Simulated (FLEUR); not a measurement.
# CrTe2: parallel and opposed starts, part 2 of 2

A self-consistent run ends on one state, which hangs on the start. Several orders of CrTe2 are started in FLEUR and their energies compared.

FLEUR MaX-R8.1; PBE with U = 3.5 eV on Cr d; all-electron FLAPW, Dirac cores, scalar-relativistic bands.

So far, largest spin moment in the muffin-tin sphere (μB): step 2 (order 1, typed as ferro +) 3.35; step 3 (start 2: antiferro q=(0,1/2,0) +-) 3.32; step 4 (run 3 (antiferro q=(0,0,1/2) +-)) 3.41.

## 5. Order 4, typed as no spin polarisation

A spinless run shows what the cell costs with no moments; under a U that can hold a penalty on part-filled orbitals beside the lost exchange.

The k list default-1 (kpts.xml, not shown) is a Γ-centred 8×8×4 mesh.

The input, inp.xml:

```
<?xml version="1.0" encoding="UTF-8" standalone="no"?>
<fleurInput fleurInputVersion="0.39">
   <comment>
      CrTe2
   </comment>
   <calculationSetup>
      <cutoffs Kmax="3.6" Gmax="10.8" GmaxXC="10.8" numbands="0"/>
      <scfLoop itmax="120" minDistance="0.0001" maxIterBroyd="15" imix="Anderson" alpha="0.05" precondParam="0.0" spinf="2.0" sdNocoIR="T"/>
      <coreElectrons ctail="T" frcor="F" kcrel="0" coretail_lmax="0"/>
      <xcFunctional name="pbe" relativisticCorrections="F"/>
      <magnetism jspins="1"/>
      <soc l_soc="F" theta="0.0" phi="0.0" spav="F"/>
      <expertModes spex="0" secvar="F"/>
      <geometryOptimization l_f="F" forcealpha="1.0" forcemix="BFGS" epsdisp="0.00001" epsforce="0.00001"/>
      <ldaU l_linMix="F" mixParam="0.05" spinf="1.0"/>
   </calculationSetup>
   <cell>
      <bzIntegration valenceElectrons="46.0" mode="hist" fermiSmearingEnergy="0.00183747">
         <kPointListSelection listName="default-1"/>
         <xi:include xmlns:xi="http://www.w3.org/2001/XInclude" href="kpts.xml"> </xi:include>
      </bzIntegration>
      <xi:include xmlns:xi="http://www.w3.org/2001/XInclude" href="sym.xml"> </xi:include>
      <bulkLattice scale="1.0">
         <bravaisMatrix>
            <row-1>    7.3005025735801494     0.0000000000377945     0.0000000000000000</row-1>
            <row-2>   -3.6502512868184205     6.3224206891019152     0.0000000000000000</row-2>
            <row-3>    0.0000000000000000     0.0000000000000000    11.7154576659421856</row-3>
         </bravaisMatrix>
      </bulkLattice>
   </cell>
   <atomSpecies>
      <species name="Chromium (Cr)" element="Cr" atomicNumber="24">
         <mtSphere radius="2.5" gridPoints="827" logIncrement="0.015"/>
         <atomicCutoffs lmax="10" lnonsphr="8"/>
         <electronConfig flipSpins="F">
            <coreConfig>(1s1/2) (2s1/2) (2p1/2) (2p3/2)</coreConfig>
            <valenceConfig>(3s1/2) (3p1/2) (3p3/2) (4s1/2) (3d3/2) (3d5/2)</valenceConfig>
            <stateOccupation state="(4s1/2)" spinUp="0.500000" spinDown="0.500000"/>
            <stateOccupation state="(3d3/2)" spinUp="1.000000" spinDown="1.000000"/>
            <stateOccupation state="(3d5/2)" spinUp="1.500000" spinDown="1.500000"/>
         </electronConfig>
         <energyParameters s="4" p="4" d="3" f="4"/>
         <ldaU l="2" U="3.5" J="0.0" l_amf="F"/>
         <lo type="SCLO" l="0" n="3" eDeriv="0"/>
         <lo type="SCLO" l="1" n="3" eDeriv="0"/>
      </species>
      <species name="Tellurium (Te)" element="Te" atomicNumber="52">
         <mtSphere radius="2.5" gridPoints="827" logIncrement="0.016"/>
         <atomicCutoffs lmax="10" lnonsphr="8"/>
         <electronConfig flipSpins="F">
            <coreConfig>(1s1/2) (2s1/2) (2p1/2) (2p3/2) (3s1/2) (3p1/2) (3p3/2) (4s1/2) (3d3/2) (3d5/2) (4p1/2) (4p3/2)</coreConfig>
            <valenceConfig>(5s1/2) (4d3/2) (4d5/2) (5p1/2) (5p3/2)</valenceConfig>
            <stateOccupation state="(5p1/2)" spinUp="0.666667" spinDown="0.666667"/>
            <stateOccupation state="(5p3/2)" spinUp="1.333333" spinDown="1.333333"/>
         </electronConfig>
         <energyParameters s="5" p="5" d="5" f="4"/>
         <lo type="SCLO" l="2" n="4" eDeriv="0"/>
      </species>
   </atomSpecies>
   <atomGroups>
      <atomGroup species="Chromium (Cr)">
         <relPos label="                   1">.0000000000 .0000000000 1.000/2.000</relPos>
         <force calculate="T" relaxXYZ="TTT"/>
      </atomGroup>
      <atomGroup species="Tellurium (Te)">
         <relPos label="                   2">1.000/3.000 -1.000/3.000 .2521245300</relPos>
         <relPos label="                   3">-1.000/3.000 1.000/3.000 -.2521245300</relPos>
         <force calculate="T" relaxXYZ="TTT"/>
      </atomGroup>
   </atomGroups>
   <output dos="F" band="F" slice="F">
      <bandDOS minEnergy="-.5*Htr" maxEnergy="0.5*Htr" sigma="0.015" storeEVData="T"/>
      <plotting iplot="0" polar="F">
         <plot TwoD="T" vec1="  1.0  0.0  0.0" vec2="  0.0  1.0  0.0" vec3="  0.0  0.0  1.0" zero="  0.0  0.0  0.0" file="plot"/>
      </plotting>
      <moessbauerParams electricFieldGradient="F" isomerShift="F" coreHyperfine="F" valenceHyperfine="F"/>
   </output>
</fleurInput>
```

The input, crystal.txt:

```
CrTe2
&input film=F cartesian=F /
3.86325959013  0.00000000002  0.00000000000
-1.93162979508  3.34568094646  0.00000000000
0.00000000000  0.00000000000  6.19955321220
1.8897261246
1.0 1.0 1.0

3
24 0.00000000000  0.00000000000  0.50000000000
52 0.33333333333  0.66666666667  0.25212453000
52 0.66666666667  0.33333333333  0.74787547000

&kpt div1=8 div2=8 div3=4 gamma=T /
```

Command:

```
$ OMP_NUM_THREADS=1 inpgen -f crystal.txt > inpgen.log  # inp.xml is then edited as shown
$ OMP_NUM_THREADS=1 mpirun -n 8 fleur_MPI > fleur.log
```

Run time: 21 s. Hardware: 8 MPI ranks of Intel Xeon 6975P-C (Granite Rapids), shared host; peak memory 0.49 GiB.

Read from the output:

| Item | Value |
| --- | --- |
| free energy | -398498.1915 eV |
| program's band gap on this mesh (in a metal only a level spacing) | 0.02823 eV |
| final state | non-magnetic (no spin polarisation) |

It lies 2835 meV a seeded atom over the first start.

## 6. The states side by side

Free energies are divided by the number of seeded atoms, so that cells of unlike size compare. Wavevectors q in the names are fractions of the primitive cell's reciprocal vectors.

Orders:

```
                   start                                  final state  typed order kept  energy over the lowest (meV a seeded atom)  largest sphere moment (μB)  net moment (μB a primitive cell)  mesh matched  CPU time (s)
                 ferro +  ferromagnetic, with opposed induced moments               yes                                       23.75                       3.348                             2.748           yes         189.9
antiferro q=(0,1/2,0) +-                            antiferromagnetic               yes                                         106                       3.316                                 0           yes          1535
antiferro q=(0,0,1/2) +-                            antiferromagnetic               yes                                           0                       3.406                                 0           yes         480.6
    no spin polarisation                                 non-magnetic                 -                                        2859                           0                                 0           yes         164.6
```

## 7. Summary of results

```yaml
lowest_state_found: antiferromagnetic (typed antiferro q=(0,0,1/2) +-)
largest_site_spin_moment: 3.41 μB
next_finished_state: ferromagnetic, with opposed induced moments, 23.8 meV a seeded atom higher
spinless_run_over_the_lowest_under_a_u_no_clean_measure_of_the_moments: 2859 meV a seeded atom
```

In words: The lowest state found is antiferromagnetic, reached from the start antiferro q=(0,0,1/2) +-, with moments up to 3.41 μB. The next finished state costs 24 meV a seeded atom. Under a U a spinless run can be left with part-filled orbitals, which the U penalises, or fall into a low-spin state, so its energy is no clean measure of what the moments gain. This is the lowest of 4 finished starts, no proof of the ground state.

[Logs and program files are shortened in this print: banners, set-up blocks, solver, clock and traceback lines can be left out without a mark of their own.]

[Logs are printed without paths, hosts, clocks, repeated set-up lines and the standing remarks that a program may print on its own settings, such as how far it seeks lower states.]

[Hosts, paths, dates, database ids (printed as entryN), source tags and the programs' standing remarks are cut or masked in the printed files.]

[Where a cell is said to come from a database of computed structures, the database is the Materials Project.]
